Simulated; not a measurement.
**EuZn2P2: how far a computed U hangs on its recipe**

Wanted: U for Eu in EuZn2P2 without fitting to experiment, with its cost and its spread between recipes.

Main program and level: unnamed code; functionals named at each step; plane waves, U on orthogonalised atomic orbitals unless named otherwise, collinear spin, no spin–orbit coupling.

## Step 1: Set-up

Symmetry: P-3m1, No. 164, trigonal system. The conventional cell has a = 4.064 Å, b = 4.064 Å, c = 6.911 Å, α = 90.00°, β = 90.00°, γ = 120.00°. Nearest to Eu lie 6 P at 3.00 Å. Zn has 4 P at 2.44 to 2.51 Å nearest. Nearest to P lie 4 Zn at 2.44 to 2.51 Å and 3 Eu at 3.00 Å. Farther neighbours are not listed.

Structure file:

```cif
data_structure
_symmetry_space_group_name_H-M 'P-3m1'
_symmetry_Int_Tables_number 164
_cell_length_a 4.0642
_cell_length_b 4.0642
_cell_length_c 6.9107
_cell_angle_alpha 90.000
_cell_angle_beta 90.000
_cell_angle_gamma 120.000
_cell_volume 98.86
loop_
_atom_site_label
_atom_site_type_symbol
_atom_site_symmetry_multiplicity
_atom_site_Wyckoff_symbol
_atom_site_fract_x
_atom_site_fract_y
_atom_site_fract_z
_atom_site_occupancy
Eu1 Eu 1 a 0.00000 0.00000 0.00000 1
Zn1 Zn 2 d 0.66667 0.33333 0.36594 1
P1 P 2 d 0.66667 0.33333 0.72977 1
```

The cell comes from a database of computed structures, and need not be the one that the compound takes in experiment.

## Step 2: The reference order

The response depends on the magnetic state, so a state is chosen first, with a typed U.

2 starts were run under PBE with U = 6.12 eV on Eu f, ortho-atomic projectors; the lowest per atom is taken, and its run is shown. Energies are taken at zero occupation width.

File input.yaml:

```yaml
crystal:
  lattice:
    - [4.064188119, 0.0, 0.0]
    - [-2.032094059, 3.519690156, 0.0]
    - [0.0, 0.0, 6.91072704]
  atoms:
    - { symbol: Eu, position: [0.0, 0.0, 0.0], spin: 7.0 }
    - { symbol: Zn, position: [0.666666667, 0.333333333, 0.36594143] }
    - { symbol: Zn, position: [0.333333333, 0.666666667, 0.63405857] }
    - { symbol: P, position: [0.666666667, 0.333333333, 0.72976618] }
    - { symbol: P, position: [0.333333333, 0.666666667, 0.27023382] }
magnetization:
  spin_polarized: true
kpoints:
  mp_grid: { grid: [9, 9, 5] }
hamiltonian:
  xc: pbe
  hubbard:
    sites: [{ species: Eu, l: f, u_eff: 6.12 }]
    projectors: ortho-atomic
scf:
  occupations: { method: fermi_dirac, width: 0.1 }
output:
  eigenvalues: true
```

Launch:

```
> dft run input.yaml --threads 4 --pin off --max-ram 8192MiB --backend cpu --events-out ev --progress --plain --runs-dir out
```

Numbers of over 12 decimals in the logs are rounded to 6 here.

Output:

```text
Engine: dft, aarch64-unknown-linux-gnu
Pseudopotentials: kind: paw
Pseudopotential: Eu, paw, valence charge 17, recommended cutoff 420 eV (normal), Eu.paw
Pseudopotential: Zn, paw, valence charge 12, recommended cutoff 420 eV (normal), Zn.paw
Pseudopotential: P, paw, valence charge 5, recommended cutoff 420 eV (normal), P.paw
Functional definition: PBE
  parameter kappa = 0.804
  parameter beta = 0.066725
  exchange = pbe_x(kappa = kappa, mu = beta*pi^2/3)
  correlation = pbe_c(beta = beta)
Crystal: 5 atoms, lattice volume = 98.856 Å³
Basis set: ecut = 420 eV, 1955 PW (Γ)
Bands: 39, of which v1, the nominal top of the filled ones, is band 26 counted from 1 (25 counted from 0)
Symmetry: 12 space group operations
Space group: P-3m1 (ITA 164), of the structure as read, at distance tolerance 4.6e-5 Å
Magnetic group: BNS 164.85 (UNI 1315), of the structure as read, at distance tolerance 4.6e-5 Å
k-points: 50 of 405
Non-local potential: Eu, projectors of the file, l = 0: 3, l = 1: 2, l = 2: 2, l = 3: 3
Non-local potential: Zn, projectors of the file, l = 0: 2, l = 1: 2, l = 2: 3, l = 3: 1
Non-local potential: P, projectors of the file, l = 0: 2, l = 1: 2, l = 2: 2
PAW form: soft (Blöchl's): semilocal exchange-correlation on the pseudo side does not see the compensation charge
PAW one-centre angular grid: Eu, 590 points (default); XC on 64 Gauss nodes
PAW one-centre angular grid: Zn, 590 points (default); XC on 64 Gauss nodes
PAW one-centre angular grid: P, 110 points (default); XC on 64 Gauss nodes
[...]
Magnetization: 6.9997 μB (28.9998 up, 22.0002 down)
Absolute magnetization: 7.1765 μB (∫|ρ↑−ρ↓|, with the PAW one-centre terms)
Spin contamination: 0.0169 ħ² per cell (⟨S²⟩ above its minimum at these occupations)
Per-site moments (μB) at R_I (Å): [(6.868628, 1.237051), (-0.00417909, 1.005632), (-0.00417909, 1.005632), (-0.028024, 1.005632), (-0.028024, 1.005632)]
Free energy (F): -16919.242918 eV
Harris-Foulkes:  -16919.242918 eV  (|F-HF|=6.34e-8)
Internal energy: -16919.239145 eV  (E = F + TS)
E sigma→0 (E₀):  -16919.241031 eV
Entropy (-TS):   -0.003774 eV (-0.755 meV/atom)
Fermi energy:    10.128178 eV
--- Per-component energies (eV) ---
  E_band       = 87.416180
  E_kinetic    = 755.975290
  E_local      = -5633.446482  (includes V_loc(G=0)·N_el)
  E_nonlocal   = 1771.476336
  E_hartree    = 2337.421594
  E_xc         = -576.853210
  E_vxc        = -431.396575  (∫ρ·V_xc dr)
  E_hubbard    = 0.220386  (on-site DFT+U / exact-exchange correction)
  E_vhub       = -20.839016  (the Hubbard potential's part of the band-sum identity)
  E_paw        = -11182.148956  (= ΣΔE_a)
  E_vpaw       = -1029.207627  (= ΣTr[D̂ρ^β])
  E_aug_tail   = -0.000734  (compensation charges beyond the density's cutoff)
  E_ewald      = -4391.883370
  E_smearing   = -0.003774  (= −TS)
  E_closure    = -0.000000  (closes the sum)
  Σ components = -16919.242918   (vs F -16919.242918, Δ=0.00e0)
--- Band table (eV; the first three rows and the last of 100) ---
  k-point 0 ↑: bands = [... 22 lower, 8.2757, 8.3072, 8.3072, 8.3993, 10.0335, 10.0964, 10.0964, 10.8869, ... 9 higher]
  k-point 1 ↑: bands = [... 22 lower, 8.3078, 8.3994, 8.4390, 8.4390, 9.2639, 9.8520, 9.8520, 10.6593, ... 9 higher]
  k-point 2 ↑: bands = [... 22 lower, 8.3106, 8.3993, 8.5207, 8.7373, 8.7373, 9.4198, 9.4198, 10.5419, ... 9 higher]
  k-point 49 ↓: bands = [... 22 lower, 12.3037, 12.3037, 14.2793, 14.6310, 14.6310, 14.8548, 16.4092, 16.4092, ... 9 higher]
Occupation matrices written to <dir>
[key lines of the parts left out:]
SCF converged after 14 iterations (8 of them in the search for the orbital order of the open f shells)
```

Run time: 18 s. Hardware: 4 threads of Arm Neoverse V1, shared host; peak memory 0.63 GiB.

The column dr2 measures how far the density is from self-consistency, as an energy; F and HF (Harris–Foulkes) agree once it is small.

| start | atoms | final state | energy (meV an atom) |
| --- | --- | --- | --- |
| parallel + | 5 | ferromagnetic | 0.0 |
| compensated q=(0,1/2,0) +− | 10 | antiferromagnetic | 0.9 |

Spin moment in the sphere by atom:

| atom | spin moment in the sphere (μB) |
| --- | --- |
| Eu1 | 6.87 |
| Zn2 | 0.00 |
| Zn3 | 0.00 |
| P4 | -0.03 |
| P5 | -0.03 |

Spin density of the compensated q=(0,1/2,0) +− start:

Spin density in the bc plane at fractional x = 0.333, with atoms of Zn and P within 0.2 Å of it.

Values in units of 1e-2 e/Å³, 10 rows by 16 columns, each cell a mean:
```
 2.0  3.0  2.0  0.8  0.2 -0.1 -0.5 -1.0 -2.0 -3.0 -2.0 -0.8 -0.2  0.1  0.5  0.9
 0.7  1.0  0.8  0.4  0.2  0.0 -0.2 -0.4 -0.7 -1.0 -0.8 -0.4 -0.2  0.0  0.2  0.4
 0.1  0.1  0.1  0.1  0.0  0.0  0.0  0.0 -0.1 -0.1 -0.1 -0.1  0.0  0.0  0.0  0.0
 0.0 -0.1 -0.2 -0.2  0.0  0.1  0.0  0.0  0.0  0.1  0.1  0.2  0.0 -0.1  0.0  0.0
 0.1  0.0 -0.1 -0.1  0.0  0.0  0.0 -0.1 -0.1  0.0  0.1  0.1  0.0  0.0  0.0  0.1
 0.0  0.0  0.0  0.1  0.1  0.0 -0.1 -0.1 -0.1  0.0  0.0 -0.1 -0.1  0.0  0.1  0.1
 0.0  0.1  0.0 -0.1 -0.2 -0.1  0.0  0.0  0.0 -0.1  0.0  0.1  0.2  0.1  0.0 -0.1
 0.2  0.3  0.3  0.1  0.0  0.2  0.5  0.2 -0.2 -0.3 -0.3 -0.1  0.0 -0.2 -0.5 -0.2
 1.0  1.2  0.9  0.6  0.4  0.2 -0.1 -0.5 -0.9 -1.2 -0.9 -0.6 -0.4 -0.2  0.1  0.5
 2.4  3.6  2.3  0.9  0.3 -0.1 -0.5 -1.1 -2.3 -3.6 -2.3 -0.9 -0.3  0.1  0.5  1.1
```
Columns run along b (8.1 Å), rows up along c (6.9 Å). Atoms in or near the plane, at fractional coordinates: Zn at (0.33, 0.63), Zn at (0.83, 0.63), P at (0.33, 0.27), P at (0.83, 0.27).

## Step 3: PBE

A run without U, to see what the plain functional makes of this start.

input.yaml, the sections that differ from step 2:

```yaml
crystal:
  lattice:
    - [4.064188119, 0.0, 0.0]
    - [-2.032094059, 3.519690156, 0.0]
    - [0.0, 0.0, 6.91072704]
  atoms:
    - { symbol: Eu, position: [0.0, 0.0, 0.0], spin: 7.6 }
    - { symbol: Zn, position: [0.666666667, 0.333333333, 0.36594143] }
    - { symbol: Zn, position: [0.333333333, 0.666666667, 0.63405857] }
    - { symbol: P, position: [0.666666667, 0.333333333, 0.72976618] }
    - { symbol: P, position: [0.333333333, 0.666666667, 0.27023382] }
hamiltonian:
  xc: pbe
# magnetization, kpoints, scf, output: as in step 2
```

Output:

```text
Warning: where an SCF of this run starts from atoms to list the orders of its open shells, Eu (site 0, from 0) starts with 6.32 μB on its 4f shell and 0.68 μB on its 5d shell, in the place of the 7.60 μB that the deck gives it: its open shells can hold no more by Hund's first rule. To start from spheres of the given moment, type scf.initial_density.shell_occupations: []
[...]
Crystal: 5 atoms, lattice volume = 98.856 Å³
Basis set: ecut = 420 eV, 1955 PW (Γ)
Bands: 36, of which v1, the nominal top of the filled ones, is band 26 counted from 1 (25 counted from 0)
Symmetry: 12 space group operations
[...]
k-points: 50 of 405
[...]
Starting moments: Σ|m| = 7.6 μB on 1 of 5 sites
[...]
SCF iter   1: F=—  HF=-16920.168463 eV  |F-HF|=—  |Δ(HF+E_count)|=         —  Δρ=3.61e-2 (↑3.61e-2 ↓2.90e-2)  dr2=6.00e0  dr2_m=3.36e-1  M=6.913 μB ∫|m|=7.030 μB  β_m=0.30  ethr=3.10e-3  ⟨swp⟩=6.7  Hψ=16844  notcnv=0
[...]
SCF iter  13: F=-16919.658530 eV  HF=-16919.658530 eV  |F-HF|=1.48e-9  |Δ(HF+E_count)|=   2.54e-8  Δρ=2.03e-6 (↑2.03e-6 ↓1.03e-6)  dr2=9.26e-9  dr2_m=6.81e-10  M=6.966 μB ∫|m|=7.097 μB  ethr=9.68e-11  ⟨swp⟩=6.9  Hψ=15639  notcnv=0
SCF 1 converged in 13 iterations: F = -16919.658530 eV  dr2 = 9.26e-9
[...]
SCF converged after 13 iterations
Magnetization: 6.9664 μB (28.9832 up, 22.0168 down)
Absolute magnetization: 7.1004 μB (∫|ρ↑−ρ↓|, with the PAW one-centre terms)
[...]
Per-site moments (μB) at R_I (Å): [(6.712967, 1.237051), (0.00319502, 1.005632), (0.00319502, 1.005632), (-0.022609, 1.005632), (-0.022609, 1.005632)]
Free energy (F): -16919.658530 eV
[...]
Internal energy: -16919.594070 eV  (E = F + TS)
E sigma→0 (E₀):  -16919.626300 eV
Entropy (-TS):   -0.064461 eV (-12.892 meV/atom)
Fermi energy:    10.527402 eV
[...]
--- Band table (eV; the first three rows and the last of 100) ---
  k-point 0 ↑: bands = [... 22 lower, 9.9151, 10.0469, 10.0469, 10.1376, 10.3473, 10.5998, 10.5998, 11.0153, ... 6 higher]
  k-point 1 ↑: bands = [... 22 lower, 9.8812, 10.0489, 10.0489, 10.1376, 10.1427, 10.4578, 10.4578, 10.7196, ... 6 higher]
  k-point 2 ↑: bands = [... 22 lower, 9.8872, 10.0518, 10.0518, 10.0952, 10.1376, 10.3050, 10.3050, 10.5402, ... 6 higher]
  k-point 49 ↓: bands = [... 22 lower, 12.2002, 12.2002, 13.8176, 14.1058, 14.1058, 14.2987, 14.7138, 14.7138, ... 6 higher]
```

Run time: 10 s. Hardware: 4 threads; peak memory 0.62 GiB; 37 s of CPU time.

Numbers from this step:

```
magnetization  : 6.966 μB
final state    : ferromagnetic
largest moment : 6.713 μB
```

## Step 4: PBE, one cell

The cheapest recipe shifts the site in the one cell.

Changes to input.yaml since step 3:

```diff
@@ -14,5 +14,8 @@
 kpoints:
-  mp_grid: { grid: [9, 9, 5] }
+  mp_grid: { grid: [8, 8, 4] }
 hamiltonian:
   xc: pbe
+  hubbard:
+    sites: [{ species: Eu, l: f, u_eff: linear-response }]
+    projectors: ortho-atomic
 scf:
```

Output:

```text
[...]
davidson cushion auto → off  (block headroom 6 ≥ Hubbard manifold empty extent 4; pin scf.eigensolver.cushion to override)
LR-U cycle 1: input U_eff = [0.000] eV
Crystal: 5 atoms, lattice volume = 98.856 Å³
Basis set: ecut = 420 eV, 1955 PW (Γ)
Bands: 36, of which v1, the nominal top of the filled ones, is band 26 counted from 1 (25 counted from 0)
Symmetry: 12 space group operations
[...]
k-points: 35 of 256
[...]
Starting moments: Σ|m| = 7.6 μB on 1 of 5 sites
[...]
SCF iter   9: F=—  HF=-16919.256656 eV  |F-HF|=—  |Δ(HF+E_count)|=   4.20e-1  Δρ=3.60e-3 (↑3.60e-3 ↓1.51e-3)  dr2=2.13e-2  dr2_m=2.23e-3  M=6.969 μB ∫|m|=7.099 μB  β_m=0.30  ethr=3.22e-4  ⟨swp⟩=3.9  Hψ=5996  notcnv=0  defer=2
[...]
spin-set hold released at iteration 9 (site moments contracting): the magnetisation degrees of freedom join the quasi-Newton model from the next iteration; the mixer history was flushed
SCF iter  10: F=—  HF=-16919.459357 eV  |F-HF|=—  |Δ(HF+E_count)|=   2.03e-1  Δρ=1.63e-3 (↑1.48e-3 ↓1.63e-3)  dr2=4.57e-3  dr2_m=1.34e-3  M=6.962 μB ∫|m|=7.090 μB  β_m=0.57  ethr=4.19e-5  ⟨swp⟩=4.5  Hψ=5676  notcnv=0  defer=3
[...]
SCF iter  17: F=—  HF=-16919.658402 eV  |F-HF|=—  |Δ(HF+E_count)|=   2.63e-6  Δρ=4.42e-5 (↑4.42e-5 ↓1.20e-5)  dr2=3.73e-6  dr2_m=3.25e-7  M=6.967 μB ∫|m|=7.097 μB  β_m=0.72  ethr=1.02e-8  ⟨swp⟩=4.3  Hψ=9412  notcnv=0
eigensolver tolerance schedule: the retry pair's looser diagonalisation over-reported the residual by 0.39 of it (diagonalisation noise at 0.42 of the residual, at the tolerance the schedule requests for it); recorded, not acted on — ethr = c·dr2/N_el stays at c = 1.0e-1
SCF iter  18: F=—  HF=-16919.658402 eV  |F-HF|=—  |Δ(HF+E_count)|=   3.98e-7  Δρ=2.65e-5 (↑2.65e-5 ↓4.98e-6)  dr2=6.86e-7  dr2_m=1.83e-7  M=6.966 μB ∫|m|=7.097 μB  β_m=0.86  ethr=7.31e-9  ⟨swp⟩=3.3  Hψ=4889  notcnv=0
[...]
SCF iter  23: F=-16919.658402 eV  HF=-16919.658402 eV  |F-HF|=0.00e0  |Δ(HF+E_count)|=  7.28e-12  Δρ=5.77e-8 (↑5.77e-8 ↓2.87e-8)  dr2=6.76e-12  dr2_m=7.84e-13  M=6.966 μB ∫|m|=7.097 μB  ethr=1.00e-12  ⟨swp⟩=2.0  Hψ=4354  notcnv=0
SCF 1 converged in 23 iterations: F = -16919.658402 eV  dr2 = 6.76e-12
[...]
Starting moments: Σ|m| = 7.6 μB on 1 of 5 sites; this step starts from the density that it was given
[...]
SCF 2 converged in 11 iterations: F = -16919.573466 eV  dr2 = 2.01e-12
LR-U cycle 1: largest |computed − input| of the U and V asked for = 6.5433 eV
LR-U result after 1 cycle(s), on one cell, whose images are shifted too, at d_alpha = 0.0125 eV:
  orbit [0]: n₀ = 6.7956, χ₀ = -0.4075 eV⁻¹, χ = -0.1111 eV⁻¹, U = 6.543 eV (written back: yes)
Signs of the perturbation — each orbit's converged response is one sign's alone; on orbit [0], the minus sign is not solved: the plus sign's trace and free energy read its response alike
[...]
SCF 3 converged in 14 iterations: F = -16919.226480 eV  dr2 = 4.02e-9
SCF converged after 14 iterations
an eigenvalue changed by more than its tolerance at an iteration that met the thresholds in force, so the SCF went on 1 time: the last check found none over its tolerance
Magnetization: 6.9997 μB (28.9999 up, 22.0001 down)
Absolute magnetization: 7.1783 μB (∫|ρ↑−ρ↓|, with the PAW one-centre terms)
[...]
Per-site moments (μB) at R_I (Å): [(6.872750, 1.237051), (-0.00435966, 1.005632), (-0.00435966, 1.005632), (-0.028154, 1.005632), (-0.028154, 1.005632)]
Free energy (F): -16919.226480 eV
[...]
Internal energy: -16919.222642 eV  (E = F + TS)
E sigma→0 (E₀):  -16919.224561 eV
Entropy (-TS):   -0.003838 eV (-0.768 meV/atom)
Fermi energy:    10.122892 eV
[...]
--- Band table (eV; the first three rows and the last of 70) ---
  k-point 0 ↑: bands = [... 22 lower, 8.1351, 8.2263, 8.2764, 8.2764, 10.0202, 10.0753, 10.0753, 10.8758, ... 6 higher]
  k-point 1 ↑: bands = [... 22 lower, 8.1365, 8.2264, 8.4942, 8.4942, 8.9692, 9.7181, 9.7181, 10.6199, ... 6 higher]
  k-point 2 ↑: bands = [... 22 lower, 8.1386, 8.2264, 8.2861, 8.8220, 8.8220, 9.2720, 9.2720, 10.5262, ... 6 higher]
  k-point 34 ↓: bands = [... 22 lower, 11.8934, 12.4570, 13.7362, 14.3732, 15.0041, 15.0537, 16.0628, 16.5202, ... 6 higher]
Occupation matrices written to <dir>
```

The job ended after 23 s (4 threads; peak memory 0.65 GiB; 87 s of CPU time).

Site by site:

| site | electrons | χ₀ (1/eV) | χ (1/eV) | U (eV) |
| --- | --- | --- | --- | --- |
| Eu1 | 6.796 | -0.4075 | -0.1111 | 6.54 |

For Eu1 the on-site elements alone give 1/χ₀ − 1/χ = 6.54 eV, the inverses of the full matrices 6.54 eV, and the program reports 6.54 eV. The state, moments and gap printed next belong to the closing SCF at this U.

This step gave:

* magnetization: 7 μB
* final state: ferromagnetic
* largest moment: 6.873 μB

U on Eu is 6.54 eV. All images of the site are shifted together here, so the value is not converged.

## Step 5: PBE, q-mesh 2×2×1

A mesh of wavevectors stands for a supercell in which the shifted site is farther from its images.

Changes to input.yaml since step 4:

```diff
@@ -20,2 +20,3 @@
     projectors: ortho-atomic
+    lr: { qmesh: [2, 2, 1] }
 scf:
```

Output:

```text
[...]
LR-U cycle 1: input U_eff = [0.000] eV
Crystal: 5 atoms, lattice volume = 98.856 Å³
Basis set: ecut = 420 eV, 1955 PW (Γ)
Bands: 36, of which v1, the nominal top of the filled ones, is band 26 counted from 1 (25 counted from 0)
Symmetry: 12 space group operations
[...]
k-points: 35 of 256
[...]
Starting moments: Σ|m| = 7.6 μB on 1 of 5 sites
[...]
SCF iter  23: F=-16919.658402 eV  HF=-16919.658402 eV  |F-HF|=0.00e0  |Δ(HF+E_count)|=  7.28e-12  Δρ=5.77e-8 (↑5.77e-8 ↓2.87e-8)  dr2=6.76e-12  dr2_m=7.84e-13  M=6.966 μB ∫|m|=7.097 μB  ethr=1.00e-12  ⟨swp⟩=2.0  Hψ=4354  notcnv=0
SCF 1 converged in 23 iterations: F = -16919.658402 eV  dr2 = 6.76e-12
[...]
LR-U reference ψ shed before the perturbed-orbit SCFs — 0.07 GiB of wavefunction and exchange-operator storage released
NSCF: frozen V_eff on 35 k-points
[...]
DFPT response loops at q = (0, -0.5, 0) (fractional): preconditioner auto → Kerker (q_TF=auto, 2.443 Å⁻¹) (partly filled bands, converged f_vac=0.010); β = 1.00, the filter's whole step (`scf.mixing.beta` (0.30) is not read by the response loops under this deck's `scf.mixing.preconditioner`; to damp them name `kerker` or `kerker_dos`, under which they read `scf.mixing.beta`, and type it under 1.00, their step now; both keys bind the ground state too); Broyden in place of MSR1
[...]
LR-U cycle 1: largest |computed − input| of the U and V asked for = 7.2089 eV
LR-U result after 1 cycle(s), on the 2×2×1 q mesh at shift [0, 0, 0]:
[...]
q = [0.0000, 0.0000, 0.0000], weight 0.2500: sites [0] shifted on 35 pairs of k-points with 46 bands, 7 passes, the loops' stops and last bands leave some 5.4e-5 eV⁻¹ in χ
[...]
SCF 2 converged in 14 iterations: F = -16919.204685 eV  dr2 = 3.47e-9
SCF converged after 14 iterations
[...]
Magnetization: 6.9999 μB (28.9999 up, 22.0001 down)
Absolute magnetization: 7.1807 μB (∫|ρ↑−ρ↓|, with the PAW one-centre terms)
[...]
Per-site moments (μB) at R_I (Å): [(6.878527, 1.237051), (-0.00463155, 1.005632), (-0.00463155, 1.005632), (-0.028198, 1.005632), (-0.028198, 1.005632)]
Free energy (F): -16919.204685 eV
[...]
Internal energy: -16919.201164 eV  (E = F + TS)
E sigma→0 (E₀):  -16919.202925 eV
Entropy (-TS):   -0.003522 eV (-0.704 meV/atom)
Fermi energy:    10.113351 eV
[...]
--- Band table (eV; the first three rows and the last of 70) ---
  k-point 0 ↑: bands = [... 22 lower, 7.8600, 7.9501, 8.2771, 8.2771, 10.0012, 10.0464, 10.0464, 10.8603, ... 6 higher]
  k-point 1 ↑: bands = [... 22 lower, 7.8614, 7.9501, 8.4793, 8.4793, 8.9089, 9.6850, 9.6850, 10.6175, ... 6 higher]
  k-point 2 ↑: bands = [... 22 lower, 7.8631, 7.9501, 8.0385, 8.8234, 8.8234, 9.2162, 9.2162, 10.5271, ... 6 higher]
  k-point 34 ↓: bands = [... 22 lower, 11.8962, 12.4599, 13.7413, 14.3796, 15.0091, 15.0669, 16.0702, 16.5335, ... 6 higher]
Occupation matrices written to <dir>
```

Wall time 80 s (4 threads); peak memory 1.4 GiB.

Site by site:

| site | electrons | χ₀ (1/eV) | χ (1/eV) | U (eV) |
| --- | --- | --- | --- | --- |
| Eu1 | 6.796 | -0.8603 | -0.1185 | 7.21 |

For Eu1 the on-site elements alone give 1/χ₀ − 1/χ = 7.28 eV, the inverses of the full matrices 7.09 eV, and the program reports 7.21 eV, after an interpolation towards a dense mesh that it makes on unshifted meshes and on single cells of several shells. The state, moments and gap printed next belong to the closing SCF at this U.

Read from the output:

```
magnetization  : 7 μB
final state    : ferromagnetic
largest moment : 6.879 μB
```

U on Eu is 7.21 eV here against 6.54 eV (+10 %) in the run that differs in the way the response is sampled alone (PBE, one cell), at 3.6 times its CPU time. Only one of the two values carries the program's interpolation, which is part of the difference.

(Continued in part 2 of 2.)

[Logs and program files are shortened in this print: banners, set-up blocks, solver, clock and traceback lines can be left out without a mark of their own.]

[Logs are printed without paths, hosts, clocks, repeated set-up lines and the standing remarks that a program may print on its own settings, such as how far it seeks lower states.]

[Hosts, paths, dates, database ids (printed as entryN), source tags and the programs' standing remarks are cut or masked in the printed files.]

[Where a cell is said to come from a database of computed structures, the database is the Materials Project.]
